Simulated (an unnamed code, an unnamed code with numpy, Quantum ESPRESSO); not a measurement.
# RbBr: band edges in two programs, part 4 of 4

Wanted: the same band-edge quantities of RbBr from two programs at one cell.

Quantum ESPRESSO 7.5 and the unnamed code; DFT LDA, scalar-relativistic, plane waves, PseudoDojo stringent norm-conserving pseudopotentials (the session's first sound run).

So far. Step 7 (Zone-centre phonons and dielectric response, Quantum …): The ε∞ is isotropic, 3.17. Mean Born charge (rows field, columns displacement), before the sum rule: Rb1 1.23, Br2 -1.23 e. Step 8 (Modes, infrared intensities and the static constant …): The highest mode in this list at Γ, 89.1 cm⁻¹, has its largest share on Br (52 % of the kinetic energy). The infrared spectrum is led by the line at 89 cm⁻¹ (T_1u G_15 G_4- I).

## (9) Bands over the whole zone, the unnamed code

This step: DFT LDA, scalar-relativistic, plane waves, PAW (unnamed code).

input.yaml

```yaml
crystal:
  lattice:
    - [3.966479231, 0.0, 0.0]
    - [0.0, 3.966479231, 0.0]
    - [0.0, 0.0, 3.966479231]
  atoms:
    - { symbol: Rb, position: [0.0, 0.0, 0.0] }
    - { symbol: Br, position: [0.5, 0.5, 0.5] }
kpoints:
  mp_grid: { grid: [6, 6, 6] }
  band_path:
    path:
      - [[0.0, 0.0, 0.0], [0.0, 0.5, 0.0], [0.5, 0.5, 0.0], [0.0, 0.0, 0.0], [0.5, 0.5, 0.5], [0.0, 0.5, 0.0]]
      - [[0.5, 0.5, 0.5], [0.5, 0.5, 0.0]]
    npoints: 8
hamiltonian:
  xc: lda
scf:
  occupations: { method: gaussian, width: 0.01 }
  n_extra_bands: 8
output:
  eigenvalues: true
  boltztrap: { nscf_kmesh: [16, 16, 16] }
checkpoint:
  read: start.run
  write: ck
  compress: false
  write_wavefunctions: false
  write_every: 100000
```

Command:

```bash
$ dft run input.yaml --threads 4 --pin off --max-ram 9216MiB --backend cpu --events-out ev --progress --plain --runs-dir out
```

Numbers of over 12 decimals in the logs are rounded to 6 here.

What it wrote:

```text
scf.n_extra_bands = 8 over 8 filled bands (N_el = 16.0): the run solves 16 bands
Engine: dft, aarch64-unknown-linux-gnu
Pseudopotentials: kind: paw
Pseudopotential: Rb, paw, valence charge 9, recommended cutoff 420 eV (normal), Rb.paw
Pseudopotential: Br, paw, valence charge 7, recommended cutoff 420 eV (normal), Br.paw
Functional definition: SPW92
  exchange = slater_x
  correlation = pw_c
Crystal: 2 atoms, lattice volume = 62.404 Å³
[...]
--- Band table (eV; the first three rows and the last of 20) ---
  k-point 0: bands = [... 4 lower, -5.3524, 3.3366, 3.3366, 3.3366, 7.6060, 8.6393, 8.6393, 13.6324, ... 4 higher]
  k-point 1: bands = [... 4 lower, -5.3328, 2.6887, 3.3007, 3.3007, 8.3614, 8.8691, 9.3927, 13.4787, ... 4 higher]
  k-point 2: bands = [... 4 lower, -5.2931, 1.7444, 3.2254, 3.2254, 9.5129, 9.8146, 10.9361, 13.0228, ... 4 higher]
  k-point 19: bands = [... 4 lower, -5.6805, 1.7865, 1.7865, 1.7865, 11.8848, 11.8848, 11.8848, 13.2818, ... 4 higher]
[key lines of the parts left out:]
SCF converged after 2 iterations
Free energy (F): -5868.127285 eV
Fermi energy:    5.548589 eV
```

Elapsed: 2.1 s, on 4 threads of Arm Neoverse V1, shared host; peak memory 0.32 GiB; 7.4 s of CPU time.

Numbers from this step:

```yaml
free_energy: -5868.1273 eV
energy_per_atom: -2934.0636 eV
gap_on_the_ground_state_mesh: 4.115 eV
direct_gap_on_the_ground_state_mesh: 4.269 eV
```

Electronic bands along the path, in eV, zero at the Fermi level of the run; v1 is the highest filled band, c1 the lowest empty one:

```
    point     v3     v2     v1    c1    c2    c3    c4
        Γ  -2.21  -2.21  -2.21  2.06  3.09  3.09  8.08
  halfway  -3.37  -2.29  -2.29  3.51  3.60  4.62  7.86
        X  -4.19  -2.36  -2.36  4.56  5.32  5.96  6.42
  halfway  -3.74  -2.87  -2.22  3.96  4.64  6.48  6.67
        M  -3.26  -3.26  -2.06  2.97  4.00  5.81  5.81
  halfway  -3.36  -2.85  -2.25  3.98  4.20  5.49  6.70
        Γ  -2.21  -2.21  -2.21  2.06  3.09  3.09  8.08
  halfway  -3.08  -2.99  -2.99  5.13  5.36  5.36  5.90
        R  -3.76  -3.76  -3.76  6.34  6.34  6.34  7.73
  halfway  -3.61  -3.15  -2.74  4.63  5.26  5.31  7.10
        X  -4.19  -2.36  -2.36  4.56  5.32  5.96  6.42
jump to R  -3.76  -3.76  -3.76  6.34  6.34  6.34  7.73
  halfway  -3.51  -3.51  -3.03  4.30  5.86  5.93  5.93
        M  -3.26  -3.26  -2.06  2.97  4.00  5.81  5.81
```

The electronic bands as a text plot (rows in eV, shown from -4.2 to 6.8 only):

```
    6.6 |      ++++ +     ++++          ++            ++++  +
    6.1 |      +++ + +  ++++            ++++++++++       +++++
    5.6 |     +   +   ++++  ++            +  +    ++    +  + ++++
    5.2 |    + ++++                     +++++    +  ++++++    +
    4.7 |   + + +++++         +       ++          ++++++++  +  +
    4.3 |    +++   + +  ++++++        ++                     +  +
    3.8 |  +++      + ++   +++++     +                        +
    3.4 |++++        +    +   ++++ +++                         +
    2.9 |+ +          ++++     +  +                             +
    2.4 | +                     ++ ++
    2.0 |+                        +
    1.5 |
    1.1 |
    0.6 |
    0.2 |
   -0.3 |
   -0.8 |
   -1.2 |
   -1.7 |
   -2.1 |******* ********************                           *
   -2.6 | *     ****          **** *****            ******    **
   -3.0 |  *        ***********       *****       ****       *
   -3.5 |   **       ** ******            ****  *****     *******
   -4.0 |     *******                         **     ******
         Γ      X      M          Γ            R        X|R     M
```

The path shows an indirect gap of 4.11 eV (valence top at M, conduction bottom at Γ). The least direct gap is 4.27 eV.

## (10) Effective masses, the unnamed code

input.yaml, the sections that differ from step 9:

```yaml
kpoints:
  mp_grid: { grid: [6, 6, 6] }
output:
  eigenvalues: true
  eigenstates:
    kpoints:
      - [0.0, 0.0, 0.0]
      - [0.005050278, 0.0, 0.0]
      - [0.0, 0.005050278, 0.0]
      - [0.0, 0.0, 0.005050278]
      - [0.003571086, 0.003571086, 0.0]
      - [0.003571086, -0.003571086, 0.0]
      - [0.003571086, 0.0, 0.003571086]
      - [0.003571086, 0.0, -0.003571086]
      [... 204 more points cut here ...]
# crystal, hamiltonian, scf, checkpoint: as in step 9
```

What it wrote:

```text
[...]
Crystal: 2 atoms, lattice volume = 62.404 Å³
Basis set: ecut = 420 eV, 1213 PW (Γ)
Bands: 16, of which v1, the nominal top of the filled ones, is band 8 counted from 1 (7 counted from 0)
Symmetry: 48 space group operations
[...]
k-points: 20 of 216
[...]
--- Band table (eV; the first three rows and the last of 20) ---
  k-point 0: bands = [... 4 lower, -5.3524, 3.3366, 3.3366, 3.3366, 7.6060, 8.6393, 8.6393, 13.6324, ... 4 higher]
  k-point 1: bands = [... 4 lower, -5.3328, 2.6887, 3.3007, 3.3007, 8.3614, 8.8691, 9.3927, 13.4787, ... 4 higher]
  k-point 2: bands = [... 4 lower, -5.2931, 1.7444, 3.2254, 3.2254, 9.5129, 9.8146, 10.9361, 13.0228, ... 4 higher]
  k-point 19: bands = [... 4 lower, -5.6805, 1.7865, 1.7865, 1.7865, 11.8848, 11.8848, 11.8848, 13.2818, ... 4 higher]
[key lines of the parts left out:]
SCF converged after 2 iterations
Free energy (F): -5868.127285 eV
Fermi energy:    5.548589 eV
```

Wall time 2.5 s (4 threads); peak memory 0.35 GiB.

Numbers from this step:

```yaml
gap: 4.115 eV
least_direct_gap_at_the_extrema: 4.269 eV
```

Principal masses from central differences at 0.008 and 0.03 1/Å; none where several bands meet, where no mass tensor could be fitted or where the gap at the point is too small for a parabola. Band extrema:

```
      band  point  k1    k2    k3  valleys in the zone  degeneracy  E - E_VBM (eV)  direct gap there (eV)  m1 (m_e)  m2 (m_e)  m3 (m_e)  DOS mass of one valley (m_e)  conductivity mass (m_e)  non-parabolicity (1/eV)
conduction      Γ   0     0     0                    1           1           4.115                  4.269     0.283     0.283     0.283                         0.283                    0.283                        -
conduction      M   0  -0.5  -0.5                    3           1           5.025                  5.025     0.412       0.5       0.5                         0.468                    0.466                        -
   valence      M   0  -0.5  -0.5                    3           1               0                  5.025     0.404      2.91      2.91                          1.51                    0.949                        -
   valence      Γ   0     0     0                    1           3         -0.1545                  4.269         -         -         -                             -                        -                        -
```

Cartesian directions of the cell. Directional masses, by row:

```
      band  point  branch from the edge  offset from the edge (eV)  m along 100 (m_e)  m along 010 (m_e)  m along 001 (m_e)  m along 110 (m_e)  m along 101 (m_e)  m along 011 (m_e)  m along 111 (m_e)
conduction      Γ                     1                          0              0.283              0.283              0.283              0.283              0.283              0.283              0.283
conduction      M                     1                          0              0.411                0.5                0.5              0.451              0.451                0.5              0.466
   valence      M                     1                          0              0.404                2.9                2.9              0.711              0.711                2.9               0.95
   valence      Γ                     1                          0               6.77               6.77               6.77               6.82               6.82               6.82               1.58
   valence      Γ                     2                          0               6.77               6.77               6.77               1.14               1.14               1.14               1.58
   valence      Γ                     3                          0              0.318              0.318              0.318              0.414              0.414              0.414              0.461
```

The refined gap is 4.115 eV, within a few meV of the value on the ground-state mesh.

## (11) Transport from the interpolated bands, the unnamed code

This step: DFT LDA, scalar-relativistic, plane waves, PAW (unnamed code with numpy post-processing).

Numbers from this step:

```
hole density-of-states mass at 300 K     : 3.47 m_e, all valleys
electron density-of-states mass at 300 K : 0.291 m_e, all valleys; rough where light
gap used                                 : 4.115 eV
```

Mean of the diagonal. Table of Seebeck coefficient by n-type doping:

```
n-type doping (cm^-3)  300 K (μV/K)  600 K (μV/K)  900 K (μV/K)
               1.0e17          -531          -622          -675
               1.0e18          -335          -424          -477
               3.0e18          -244          -331          -383
               1.0e19          -152          -232          -282
               3.0e19         -86.3          -150          -195
               1.0e20         -40.8         -79.5          -113
               3.0e20         -20.8         -41.8         -63.5
               1.0e21         -19.2         -39.2             -
```

Mean of the diagonal. The Seebeck coefficient by p-type doping:

```
p-type doping (cm^-3)  300 K (μV/K)  600 K (μV/K)  900 K (μV/K)
               1.0e17           857           988          1057
               1.0e18           659           790           859
               3.0e18           564           695           764
               1.0e19           461           592           660
               3.0e19           368           498           566
               1.0e20           269           396           463
               3.0e20           186           306           370
               1.0e21           119           218           272
```

Settings: bands on 16×16×16 points, 1115 star functions (5 a point), sums on 96×96×96; no shift of the gap.

The thermal density-of-states mass of electrons, 0.29 mₑ, agrees with 0.28 mₑ from the curvature and the valley count.

## (12) Deformation potentials, the unnamed code

Numbers from this step:

```yaml
bulk_modulus: 22.9 GPa
conduction_volume_potential: -3.085 eV, from the deepest semicore band
valence_volume_potential: 1.091 eV, from the deepest semicore band
c11: 45.3 GPa
c12: 11.6 GPa
c44: 11.1 GPa
effective_acoustic_potentials: 3.08 eV, electrons, as the scattering model takes them: the volume part, with a shear part where a uniaxial potential or b and d were obtained; below cubic symmetry the r.m.s. over the strain directions that were run, each counted once
volume_deformation_potential_of_the_gap: -4.175 eV, dE_gap/dlnV
pressure_coefficient_of_the_gap: 182.7 meV/GPa
```

Central differences at +-0.005; hydro per unit volume strain; trig: xy = yz = xz; mean over a degenerate set; potential at the nuclei: smooth potential under a Gaussian of 0.2 Å, mean over atoms; neither reference gives absolute potentials. Deformation, by row:

```
strain        band  point  kx (Å⁻¹)  ky (Å⁻¹)  kz (Å⁻¹)  dE/d(strain), from the electrostatic potential at the nuclei (eV)  the same from the deepest semicore band (eV)  lowest branch less the mean (eV)  highest branch less the mean (eV)
 hydro  conduction      Γ         0         0         0                                                             -3.796                                        -3.085                                 -                                  -
 hydro     valence      M         0    -0.792    -0.792                                                              0.379                                         1.091                                 -                                  -
    zz  conduction      Γ         0         0         0                                                               -3.8                                        -3.083                                 -                                  -
    zz     valence      M         0    -0.792    -0.792                                                              2.066                                         2.783                                 -                                  -
    zz     valence      M    -0.792    -0.792         0                                                             -3.009                                        -2.291                                 -                                  -
  trig  conduction      Γ         0         0         0                                                              0.007                                         0.008                                 -                                  -
  trig     valence      M         0    -0.792    -0.792                                                             -0.004                                        -0.003                                 -                                  -
```

One per cent more volume, by uniform scaling, moves the gap of 4.11 eV by -42 meV.

## (13) Zone-centre phonons and dielectric response, the unnamed code

Phonons follow from the second derivative of the energy, found here by linear response.

This step: DFT LDA, scalar-relativistic, plane waves, PAW (unnamed code).

input.yaml, the sections that differ from step 10:

```yaml
scf:
  occupations: { method: fixed }
output:
  eigenvalues: true
phonons:
  method: dfpt
  dielectric: true
  rigid_motions: translations
# crystal, kpoints, hamiltonian: as in step 10
# checkpoint: removed
```

What it wrote:

```text
[...]
Crystal: 2 atoms, lattice volume = 62.404 Å³
Basis set: ecut = 420 eV, 1213 PW (Γ), exchange–correlation on 54×54×54 points (8 copies of the dense FFT grid, shifted against one another)
Bands: 12, of which v1, the nominal top of the filled ones, is band 8 counted from 1 (7 counted from 0)
Symmetry: 48 space group operations
k-points: 40 of 216 (irreducible under 8 space group operations, time reversal used)
[...]
optical modes at Γ + LO–TO along q̂ = [1.0000, 0.0000, 0.0000]:
      ω (cm⁻¹)  modes    IR ((D/Å)²/amu)
[...]
optical modes at Γ + LO–TO along q̂ = [0.0000, 1.0000, 0.0000]:
      ω (cm⁻¹)  modes    IR ((D/Å)²/amu)
         88.78      2             1.6807
        130.20      1             0.8404
  optical modes at Γ + LO–TO along q̂ = [0.0000, 0.0000, 1.0000]:
      ω (cm⁻¹)  modes    IR ((D/Å)²/amu)
         88.78      2             1.6807
        130.20      1             0.8404
[key lines of the parts left out:]
SCF converged after 7 iterations
Free energy (F): -5868.127279 eV
Fermi energy:    3.491108 eV
```

Elapsed: 5.9 s, on 4 threads; peak memory 0.42 GiB.

Numbers from this step:

```
VBM k         : 0, -0.5, -0.5
CBM k         : 0, 0, 0
Γ frequencies : 0, 0, 0, 88.78, 88.78, 88.78 cm⁻¹ (negative: imaginary), no LO-TO term
point group   : m-3m
```

ε∞:

```
3.17 0.00 0.00
0.00 3.17 0.00
0.00 0.00 3.17
```

ε₀ (ions relaxed, fixed cell):

```
6.81 0.00 0.00
0.00 6.81 0.00
0.00 0.00 6.81
```

Born charge (rows field, columns displacement) (e), principal values of the symmetric part by kind of site:

```
atom  atoms with these values    low  middle   high   mean
 Rb1                        1   1.23    1.23   1.23   1.23
 Br2                        1  -1.23   -1.23  -1.23  -1.23
```

In full for Br2:

```
-1.23  0.00  0.00
 0.00 -1.23  0.00
 0.00  0.00 -1.23
```

The ions raise the dielectric constant from 3.17 to 6.81, as means over the axes. At Γ itself the modes leave out the LO-TO term; with it the longitudinal polar modes lie above their transverse partners.

## (14) What came out

| Property | Result |
| --- | --- |
| gap | 4.11 (Quantum ESPRESSO), 4.11 (unnamed code) eV |
| electron conductivity mass | 0.283 (Quantum ESPRESSO), 0.283 (unnamed code) mₑ |
| Seebeck, n-type 1e19 cm⁻³, 300 K | -152 (Quantum ESPRESSO), -152 (unnamed code) µV/K |
| Seebeck, p-type 1e19 cm⁻³, 300 K | 461 (Quantum ESPRESSO), 461 (unnamed code) µV/K |
| volume deformation potential of the gap | -4.17 (Quantum ESPRESSO), -4.17 (unnamed code) eV |
| pressure coefficient of the gap | 182 (Quantum ESPRESSO), 183 (unnamed code) meV/GPa |
| bulk modulus | 23 (Quantum ESPRESSO), 22.9 (unnamed code) GPa |
| C44 | 11.2 (Quantum ESPRESSO), 11.1 (unnamed code) GPa |
| ε∞ | 3.17 (Quantum ESPRESSO), 3.17 (unnamed code) |
| static dielectric constant | 6.82 (Quantum ESPRESSO), 6.81 (unnamed code) |

The gaps differ by 2 meV. Among the quantities of the table that exceed 0.2 in their units, and the masses, the largest relative difference is in the C44 (0.9 %), and the median over these 10 is 0.0 %. The programs use different potentials, which explains part of the differences. Potentials of a single edge depend on each program's reference level, so only differences of edges are ranked here. The runs shown took, of CPU time, 37 s in the unnamed code, on shared hosts. The structure was relaxed in Quantum ESPRESSO beforehand. The strained runs behind the potentials are not shown. Semilocal functionals usually give gaps that are too small, and light masses that are too light along with them. Spin–orbit coupling is left out, which can shift and split bands of the heavier elements.

[Launcher and loader lines and one remark on files are left out of these logs.]

[Logs are printed without paths, hosts, clocks, repeated set-up lines and the standing remarks that a program may print on its own settings, such as how far it seeks lower states.]

[Hosts, paths, dates, database ids (printed as entryN), source tags and the programs' standing remarks are cut or masked in the printed files.]
